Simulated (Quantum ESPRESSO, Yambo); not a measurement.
# CsI (Pm-3m): changed settings of a GW run in Yambo

Aim: change inputs of a GW run on CsI (Pm-3m) and see what moves.

Main program and level: Yambo 5.3.0; PBE and many-body steps on it, plane waves.

## 1. The starting structure

Symmetry: Pm-3m, No. 221, cubic system. The conventional cell has a = 4.567 Å, b = 4.567 Å, c = 4.567 Å, α = 90.00°, β = 90.00°, γ = 90.00°. Nearest to Cs lie 8 I at 3.95 Å. Nearest to I lie 8 Cs at 3.95 Å. Farther neighbours and most contacts between anions are not listed.

Structure file:

```xyz
2
Lattice="4.5667 0.0000 0.0000 0.0000 4.5667 0.0000 0.0000 0.0000 4.5667" Properties=species:S:1:pos:R:3 pbc="T T T"
Cs    0.0000    0.0000    0.0000
I     2.2833    2.2833    2.2833
```

The cell and positions come from the Crystallography Open Database and are kept as given unless a step says otherwise. Spin-orbit coupling is left out unless a step names it.

## 2. Base

This step: Yambo 5.3.0; G0W0 on PBE, plane waves, norm-conserving pseudopotentials.

G0W0 replaces the xc potential by the self-energy, built once from these orbitals. Only a window of levels is corrected, while the sums run over the empty bands that the input names.

gw2.in

```
HF_and_locXC
gw0
dyson
ppa
em1d
rim_cut
RandQpts= 1000000
RandGvec= 1 RL
EXXRLvcs= 76 Ry
VXCRLvcs= 304 Ry
Chimod= "HARTREE"
% BndsRnXp
 1 | 179 |
%
NGsBlkXp= 11.5 Ry
% LongDrXp
 1 | 1 | 1 |
%
% GbndRnge
 1 | 179 |
%
DysSolver= "n"
ExtendOut
PPAPntXp= 27.21138 eV
% QPkrange
 6 | 6 | 16 | 19 |
 1 | 1 | 16 | 19 |
%
```

Started as:

```bash
$ OMP_NUM_THREADS=1 mpirun -n 4 yambo -F gw2.in -J gw2 -C gw2 > gw2.log
```

The program printed:

```text
 Yambo, version 5.3.0

 [02] CORE Variables Setup
 =========================

  [... cell, symmetries and grids as in the set-up ...]

  [02.05] Energies & Occupations
  ==============================

  [X] === General ===
  [X] Electronic Temperature                        :  0.000000  0.000000 [eV K]
  [X] Bosonic    Temperature                        :  0.000000  0.000000 [eV K]
  [X] Finite Temperature mode                       : no
  [X] El. density                                   :  0.35700E+24 [cm-3]
  [X] Fermi Level                                   :  4.500338 [eV]

  [X] === Gaps and Widths ===
  [X] Conduction Band Min                           :  3.887360 [eV]
  [X] Valence Band Max                              :  0.000000 [eV]
  [X] Filled Bands                                  :  17
  [X] Empty Bands                                   :    18   414
  [X] Direct Gap                                    :  3.972814 [eV]
  [X] Direct Gap localized at k                     :  1
  [X] Indirect Gap                                  :  3.887360 [eV]
  [X] Indirect Gap between kpts                     :   6   1
  [X] Last valence band width                       :  1.295029 [eV]
  [X] 1st conduction band width                     :  3.311567 [eV]

 [03] Transferred momenta grid and indexing
 ==========================================

 IBZ Q-points                                      :  10
 BZ  Q-points                                      :   64

 K/Q-points units:
 rlu = crystal or reduced units; cc = cartesian coordinates; iku = interal k-units

 Q [ 1]         [rlu]:  0.000000  0.000000  0.000000
 Q [ 2]         [rlu]:  0.000000  0.000000  0.250000
 Q [ 3]         [rlu]:  0.000000  0.000000 -0.500000
 Q [ 4]         [rlu]:  0.000000  0.250000  0.250000
 Q [ 5]         [rlu]:  0.000000  0.250000 -0.500000
 Q [ 6]         [rlu]:  0.000000 -0.500000 -0.500000
 Q [ 7]         [rlu]:  0.250000  0.250000  0.250000
 Q [ 8]         [rlu]:  0.250000  0.250000 -0.500000
 Q [ 9]         [rlu]:  0.250000 -0.500000 -0.500000
 Q [10]         [rlu]: -0.500000 -0.500000 -0.500000

 [04] Coloumb potential Random Integration (RIM)
 ===============================================

  [04.01] RIM initialization
  ==========================

  * Diagonal components only detected *

  8 x (sBL volume)        :  0.048244 [a.u.]
  sBZ random points       :  1000000
  Points outside the sBZ  :   7992674
  RL volume               :  0.385954 [a.u.]
  Integrated volume       :  0.386308 [a.u.]

  [04.02] RIM integrals
  =====================

  Gamma point sphere radius             :  0.066034 [a.u.]
  Points outside the sphere             :   799758
  [Int_sBZ(q=0) 1/q^2]*(Vol_sBZ)^(-1/3) =:  7.677921
                                 should be <:  7.795600

  Summary of Coulomb integrals for non-metallic bands |Q|[au] RIM/Bare

  Q [1] 0.100000E-4 0.984904 * Q [2] 0.182020 1.050352
  Q [4] 0.257415 1.048056 * Q [7] 0.315267 1.034451
  Q [3] 0.364040 1.019613 * Q [5] 0.407009 1.017752
  Q [8] 0.445856 1.015471 * Q [6] 0.514830 1.012155
  Q [9] 0.546059 1.010963 * Q [10] 0.630535 1.008585

 [WARNING] [Xp] User bands 1-179 break level degeneracy

 [05] Dipoles
 ============

  [05.01] Setup: observables and procedures
  =========================================

  [WARNING] [x,Vnl] slows the Dipoles computation. To neglect it rename the ns.kb_pp file

 [06] Dynamic Dielectric Matrix (PPA)
 ====================================

 [WR./gw2//ndb.pp]---------------------------------------------------------------
  Brillouin Zone Q/K grids (IBZ/BZ)                :   10   64   10   64
  RL vectors                                       :   8829 [WF]
  Coulomb cutoff potential                         : none
  Electronic Temperature                           :  0.000000 [K]
  Bosonic    Temperature                           :  0.000000 [K]
  PPA    diel. fun.  energies                      : Perdew, Burke & Ernzerhof(X)+Perdew, Burke & Ernzerhof(C)
  wavefunctions                                    : Perdew, Burke & Ernzerhof(X)+Perdew, Burke & Ernzerhof(C)
  Global Gauge                                     : length
  X matrix size                                    :   485
  X band range                                     :    1  179
  X e/h energy range                               : -1.000000 -1.000000 [eV]
  X Time ordering                                  : R
  X Hxc Kernel                                     : HARTREE
  X Drude frequency                                :  0.000000  0.000000
  X poles                                          :  100.0000 [o/o]
  RL vectors in the sum                            :   8829
  [r,Vnl] included                                 : yes
  Field direction                                  :  0.577350E-5  0.577350E-5  0.577350E-5
  BZ energy Double Grid                            : no
  BZ energy DbGd points                            : 0
  BZ Q point size factor                           : -1.000000
  X Optical Averaged directions                    : none

 [07] Local Exchange-Correlation + Non-Local Fock
 ================================================

 [VXC] Plane waves :   57555
 [EXS] Plane waves :   7153

 QP @ state[ 1 ] K range:  1  1
 QP @ state[ 1 ] b range:  16  19
 QP @ state[ 2 ] K range:   6   6
 QP @ state[ 2 ] b range:  16  19

 [xc] Functional : Perdew, Burke & Ernzerhof(X)+Perdew, Burke & Ernzerhof(C)
 [xc] LIBXC used to calculate xc functional
  PP Number of Atomic Species                      :  2
  NLCC RL compoments                               :   57555
  PP Number of Atomic Species                      :  2
  NLCC RL compoments                               :   57555

 [xc] E_xc :  -25.08192 [Ha]
      E_xc :  -50.16385 [Ry]

  Local XC kind (lXC) : Perdew, Burke & Ernzerhof(X)+Perdew, Burke & Ernzerhof(C)
  Non-Local XC kind (nlXC) : Hartree-Fock

  Corrections @ K [1] :  [eV]
 <16|nlXC|16> = -16.09342 -0.89392E-17 <16|lXC|16> = -13.12568  0.47204E-16
 <17|nlXC|17> = -16.09342 -0.92366E-17 <17|lXC|17> = -13.12568 -0.18882E-15
 <18|nlXC|18> = -3.927436  0.95271E-18 <18|lXC|18> = -7.598691  0.18882E-15
 <19|nlXC|19> = -3.361523 -0.96525E-18 <19|lXC|19> = -7.045201  0.23602E-16

  Corrections @ K [6] :  [eV]
 <16|nlXC|16> = -15.58557 -0.83657E-17 <16|lXC|16> = -12.30861  0.12981E-15
 <17|nlXC|17> = -16.17147  0.15462E-16 <17|lXC|17> = -13.22670  0.37763E-15
 <18|nlXC|18> = -3.298994  0.35117E-18 <18|lXC|18> = -6.996225 -0.23602E-16
 <19|nlXC|19> = -4.113268 -0.44432E-18 <19|lXC|19> = -7.987630 -0.59005E-17

 [08] Dyson equation: Newton solver
 ==================================

  [08.01] G0W0 (W PPA)
  ====================

  [  GW  ] Bands range     :    1  179
  [GW/PPA] G damping       :  0.100000 [eV]

  QP @ state[ 1 ] K range:  1  1
  QP @ state[ 1 ] b range:  16  19
  QP @ state[ 2 ] K range:   6   6
  QP @ state[ 2 ] b range:  16  19

   Sc/G bands                                       :    1  179
   Sc/G damping                                     :  0.100000 ev
   Sc bands terminator                              : no
   Sx RL components                                 :   7153

   QP @ state[ 1 ] K range                          :  1  1
   QP @ state[ 1 ] b range                          :  16  19
   QP @ state[ 2 ] K range                          :   6   6
   QP @ state[ 2 ] b range                          :  16  19
   GF energies kind                                 : Perdew, Burke & Ernzerhof(X)+Perdew, Burke & Ernzerhof(C)
   GF WF`s kind                                     : Perdew, Burke & Ernzerhof(X)+Perdew, Burke & Ernzerhof(C)
   Xs energies kind                                 : Perdew, Burke & Ernzerhof(X)+Perdew, Burke & Ernzerhof(C)
   Xs WF`s kind                                     : Perdew, Burke & Ernzerhof(X)+Perdew, Burke & Ernzerhof(C)

 [11] Game Over & Game summary
```

Elapsed: 7.6 min, on 4 MPI ranks of Arm Neoverse V1, shared host; peak memory 2.1 GiB.

Numbers from this step:

```yaml
g0w0_gap_on_the_points_computed: 5.676 eV
starting_gap_on_the_mesh: 3.887 eV
k_of_the_valence_top: 0, -0.5, -0.5
k_of_the_conduction_bottom: 0, 0, 0
least_direct_g0w0_gap_on_the_computed_points: 5.776 eV
z_at_the_valence_top: 0.8177
z_at_the_conduction_bottom: 0.8558
```

The gap on the mesh goes from 3.89 eV to 5.68 eV, a correction of +1.79 eV.

## 3. More G vectors in the random integration

gw6.in, as its differences from gw2.in of step 2:

```diff
@@ -7,3 +7,3 @@
 RandQpts= 1000000
-RandGvec= 1 RL
+RandGvec= 59 RL
 EXXRLvcs= 76 Ry
@@ -28 +28,2 @@
 %
+QpgFull
```

Started as:

```bash
$ OMP_NUM_THREADS=1 mpirun -n 4 yambo -F gw6.in -J gw6,gw2_W -C gw6 > gw6.log
```

The program printed:

```text
 Yambo, version 5.3.0

 [02] CORE Variables Setup
 =========================

  [... cell, symmetries and grids as in the set-up ...]

  [02.05] Energies & Occupations
  ==============================

  [X] === General ===
  [X] Electronic Temperature                        :  0.000000  0.000000 [eV K]
  [X] Bosonic    Temperature                        :  0.000000  0.000000 [eV K]
  [X] Finite Temperature mode                       : no
  [X] El. density                                   :  0.35700E+24 [cm-3]
  [X] Fermi Level                                   :  4.500338 [eV]

  [X] === Gaps and Widths ===
  [X] Conduction Band Min                           :  3.887360 [eV]
  [X] Valence Band Max                              :  0.000000 [eV]
  [X] Filled Bands                                  :  17
  [X] Empty Bands                                   :    18   414
  [X] Direct Gap                                    :  3.972814 [eV]
  [X] Direct Gap localized at k                     :  1
  [X] Indirect Gap                                  :  3.887360 [eV]
  [X] Indirect Gap between kpts                     :   6   1
  [X] Last valence band width                       :  1.295029 [eV]
  [X] 1st conduction band width                     :  3.311567 [eV]

 [03] Transferred momenta grid and indexing
 ==========================================

 IBZ Q-points                                      :  10
 BZ  Q-points                                      :   64

 K/Q-points units:
 rlu = crystal or reduced units; cc = cartesian coordinates; iku = interal k-units

 Q [ 1]         [rlu]:  0.000000  0.000000  0.000000
 Q [ 2]         [rlu]:  0.000000  0.000000  0.250000
 Q [ 3]         [rlu]:  0.000000  0.000000 -0.500000
[...]
===============================================

  [04.01] RIM initialization
  ==========================

  8 x (sBL volume)        :  0.048244 [a.u.]
  sBZ random points       :  1000000
  Points outside the sBZ  :   7992674
  RL volume               :  0.385954 [a.u.]
  Integrated volume       :  0.386308 [a.u.]

  [04.02] RIM integrals
  =====================

  Gamma point sphere radius             :  0.066034 [a.u.]
  Points outside the sphere             :   799758
  [Int_sBZ(q=0) 1/q^2]*(Vol_sBZ)^(-1/3) =:  7.677921
                                 should be <:  7.795600

  Summary of Coulomb integrals for non-metallic bands |Q|[au] RIM/Bare

  Q [1] 0.100000E-4 0.984904 * Q [2] 0.182020 1.050352
  Q [4] 0.257415 1.048056 * Q [7] 0.315267 1.034451
  Q [3] 0.364040 1.019613 * Q [5] 0.407009 1.017752
  Q [8] 0.445856 1.015471 * Q [6] 0.514830 1.012155
  Q [9] 0.546059 1.010963 * Q [10] 0.630535 1.008585

 [WARNING] [Xp] User bands 1-179 break level degeneracy

 [05] Dipoles
 ============

  [05.01] Setup: observables and procedures
  =========================================

 [06] Dynamic Dielectric Matrix (PPA)
 ====================================

   Sc/G bands                                       :    1  179
   Sc/G damping                                     :  0.100000 ev
   Sc bands terminator                              : no
   Sx RL components                                 :   7153

   QP @ state[ 1 ] K range                          :  1  1
   QP @ state[ 1 ] b range                          :  16  19
   QP @ state[ 2 ] K range                          :   6   6
   QP @ state[ 2 ] b range                          :  16  19
   GF energies kind                                 : Perdew, Burke & Ernzerhof(X)+Perdew, Burke & Ernzerhof(C)
   GF WF`s kind                                     : Perdew, Burke & Ernzerhof(X)+Perdew, Burke & Ernzerhof(C)
   Xs energies kind                                 : Perdew, Burke & Ernzerhof(X)+Perdew, Burke & Ernzerhof(C)
   Xs WF`s kind                                     : Perdew, Burke & Ernzerhof(X)+Perdew, Burke & Ernzerhof(C)

 [11] Game Over & Game summary
```

It took 6.5 min on 4 MPI ranks; peak memory 1.9 GiB.

Numbers from this step:

```yaml
g0w0_gap_on_the_points_computed: 5.687 eV
starting_gap_on_the_mesh: 3.887 eV
k_of_the_valence_top: 0, -0.5, -0.5
k_of_the_conduction_bottom: 0, 0, 0
least_direct_g0w0_gap_on_the_computed_points: 5.787 eV
z_at_the_valence_top: 0.8171
z_at_the_conduction_bottom: 0.8554
```

Against G0W0 in Yambo (4×4×4 mesh, 179 bands, screening to 156.5 eV, Godby-Needs plasmon pole), the gap moves by +0.011 eV.

## 4. Field direction

gw7.in, as its differences from gw6.in of step 3:

```diff
@@ -7,3 +7,3 @@
 RandQpts= 1000000
-RandGvec= 59 RL
+RandGvec= 1 RL
 EXXRLvcs= 76 Ry
@@ -16,3 +16,3 @@
 % LongDrXp
- 1 | 1 | 1 |
+ 0 | 0 | 1 |
 %
@@ -28,2 +28 @@
 %
-QpgFull
```

Started as:

```bash
$ OMP_NUM_THREADS=1 mpirun -n 4 yambo -F gw7.in -J gw7 -C gw7 > gw7.log
```

The program printed:

```text
 Yambo, version 5.3.0

 [02] CORE Variables Setup
 =========================

  [... cell, symmetries and grids as in the set-up ...]

  [02.05] Energies & Occupations
  ==============================

  [X] === General ===
  [X] Electronic Temperature                        :  0.000000  0.000000 [eV K]
  [X] Bosonic    Temperature                        :  0.000000  0.000000 [eV K]
  [X] Finite Temperature mode                       : no
  [X] El. density                                   :  0.35700E+24 [cm-3]
[...]
QP @ state[ 1 ] b range                          :  16  19
   QP @ state[ 2 ] K range                          :   6   6
   QP @ state[ 2 ] b range                          :  16  19
   GF energies kind                                 : Perdew, Burke & Ernzerhof(X)+Perdew, Burke & Ernzerhof(C)
   GF WF`s kind                                     : Perdew, Burke & Ernzerhof(X)+Perdew, Burke & Ernzerhof(C)
   Xs energies kind                                 : Perdew, Burke & Ernzerhof(X)+Perdew, Burke & Ernzerhof(C)
   Xs WF`s kind                                     : Perdew, Burke & Ernzerhof(X)+Perdew, Burke & Ernzerhof(C)

 [11] Game Over & Game summary
```

It took 7.6 min on 4 MPI ranks; peak memory 2.1 GiB.

This step gave:

| Item | Value |
| --- | --- |
| G0W0 gap on the points computed | 5.676 eV |
| starting gap on the mesh | 3.887 eV |
| k of the valence top | 0, -0.5, -0.5 |
| k of the conduction bottom | 0, 0, 0 |
| least direct G0W0 gap on the computed points | 5.776 eV |

Against G0W0 in Yambo (4×4×4 mesh, 179 bands, screening to 156.5 eV, Godby-Needs plasmon pole), the gap moves by −0.0001 eV.

## 5. Exchange cutoff of one rydberg

gw8.in, as its differences from gw7.in of step 4:

```diff
@@ -8,3 +8,3 @@
 RandGvec= 1 RL
-EXXRLvcs= 76 Ry
+EXXRLvcs= 1 Ry
 VXCRLvcs= 304 Ry
@@ -16,3 +16,3 @@
 % LongDrXp
- 0 | 0 | 1 |
+ 1 | 1 | 1 |
 %
```

Started as:

```bash
$ OMP_NUM_THREADS=1 mpirun -n 4 yambo -F gw8.in -J gw8,gw2_W -C gw8 > gw8.log
```

The program printed:

```text
 Yambo, version 5.3.0

 [02] CORE Variables Setup
 =========================

  [... cell, symmetries and grids as in the set-up ...]

  [02.05] Energies & Occupations
  ==============================

  [X] === General ===
  [X] Electronic Temperature                        :  0.000000  0.000000 [eV K]
  [X] Bosonic    Temperature                        :  0.000000  0.000000 [eV K]
  [X] Finite Temperature mode                       : no
  [X] El. density                                   :  0.35700E+24 [cm-3]
  [X] Fermi Level                                   :  4.500338 [eV]

  [X] === Gaps and Widths ===
  [X] Conduction Band Min                           :  3.887360 [eV]
  [X] Valence Band Max                              :  0.000000 [eV]
  [X] Filled Bands                                  :  17
  [X] Empty Bands                                   :    18   414
  [X] Direct Gap                                    :  3.972814 [eV]
  [X] Direct Gap localized at k                     :  1
  [X] Indirect Gap                                  :  3.887360 [eV]
  [X] Indirect Gap between kpts                     :   6   1
  [X] Last valence band width                       :  1.295029 [eV]
  [X] 1st conduction band width                     :  3.311567 [eV]

 [03] Transferred momenta grid and indexing
 ==========================================

 IBZ Q-points                                      :  10
 BZ  Q-points                                      :   64

 K/Q-points units:
 rlu = crystal or reduced units; cc = cartesian coordinates; iku = interal k-units

 Q [ 1]         [rlu]:  0.000000  0.000000  0.000000
 Q [ 2]         [rlu]:  0.000000  0.000000  0.250000
 Q [ 3]         [rlu]:  0.000000  0.000000 -0.500000
[...]
Q [ 8]         [rlu]:  0.250000  0.250000 -0.500000
 Q [ 9]         [rlu]:  0.250000 -0.500000 -0.500000
 Q [10]         [rlu]: -0.500000 -0.500000 -0.500000

 [04] Coloumb potential Random Integration (RIM)
 ===============================================

 Summary of Coulomb integrals for non-metallic bands |Q|[au] RIM/Bare

 Q [1] 0.100000E-4 0.984904 * Q [2] 0.182020 1.050352
 Q [4] 0.257415 1.048056 * Q [7] 0.315267 1.034451
 Q [3] 0.364040 1.019613 * Q [5] 0.407009 1.017752
 Q [8] 0.445856 1.015471 * Q [6] 0.514830 1.012155
 Q [9] 0.546059 1.010963 * Q [10] 0.630535 1.008585

 [WARNING] [Xp] User bands 1-179 break level degeneracy

 [05] Dipoles
 ============

  [05.01] Setup: observables and procedures
  =========================================

 [06] Dynamic Dielectric Matrix (PPA)
 ====================================

   Sc/G bands                                       :    1  179
   Sc/G damping                                     :  0.100000 ev
   Sc bands terminator                              : no
   Sx RL components                                 :  19

   QP @ state[ 1 ] K range                          :  1  1
   QP @ state[ 1 ] b range                          :  16  19
   QP @ state[ 2 ] K range                          :   6   6
   QP @ state[ 2 ] b range                          :  16  19
   GF energies kind                                 : Perdew, Burke & Ernzerhof(X)+Perdew, Burke & Ernzerhof(C)
   GF WF`s kind                                     : Perdew, Burke & Ernzerhof(X)+Perdew, Burke & Ernzerhof(C)
   Xs energies kind                                 : Perdew, Burke & Ernzerhof(X)+Perdew, Burke & Ernzerhof(C)
   Xs WF`s kind                                     : Perdew, Burke & Ernzerhof(X)+Perdew, Burke & Ernzerhof(C)

 [11] Game Over & Game summary
```

It took 3.2 min on 4 MPI ranks; peak memory 2 GiB; 13 min of CPU time.

The run ended normally, though the input holds a fault or crude settings.

The fault put into this input: exchange cutoff of one rydberg. It printed a gap of 3.49 eV, an artefact of the input.

## 6. Side by side

Times are wall times on 4 MPI ranks of Arm Neoverse V1, shared host, good to a factor of about two.

| run | mesh | bands | screening cutoff (eV) | DFT gap (eV) | gap on the mesh (eV) | direct (eV) | time |
| --- | --- | --- | --- | --- | --- | --- | --- |
| base | 4×4×4 | 179 | 156.5 | 3.887 | 5.676 | 5.776 | 7.6 min |
| more G vectors in the random integration | 4×4×4 | 179 | 156.5 | 3.887 | 5.687 | 5.787 | 6.5 min |
| field direction | 4×4×4 | 179 | 156.5 | 3.887 | 5.676 | 5.776 | 7.6 min |

## 7. Summary of results

```json
{
 "base": "5.676 eV",
 "more G vectors in the random integration": "5.687 eV",
 "field direction": "5.676 eV",
 "known limits": "not at the basis limit; no spin-orbit coupling"
}
```

More G vectors in the random integration: +0.011 eV against base (keys changed: RandGvec and QpgFull; the shift is their joint effect). Field direction: no change against base (keys changed: LongDrXp). Bands and cutoff are finite, so the gap is not at the basis limit. The miss can reach some tenths of an eV and take either sign; the mesh is an error of its own. In the G0W0 runs levels were corrected at 2 k points alone, so a gap called «on the mesh» is the least over those, and an edge elsewhere would be missed. The many-body steps are scalar-relativistic: spin-orbit coupling is not in them.

[Paths, hosts, dates, memory and timing lines, banners, echoed tables and standing remarks are left out of the program output.]

[Logs are printed without paths, hosts, clocks, repeated set-up lines and the standing remarks that a program may print on its own settings, such as how far it seeks lower states.]

[Runs of the session that timed out or met a known fault of the program may be left out.]

[Hosts, paths, dates, database ids (printed as entryN), source tags and the programs' standing remarks are cut or masked in the printed files.]

[This study's Quantum ESPRESSO runs used version 7.5.]
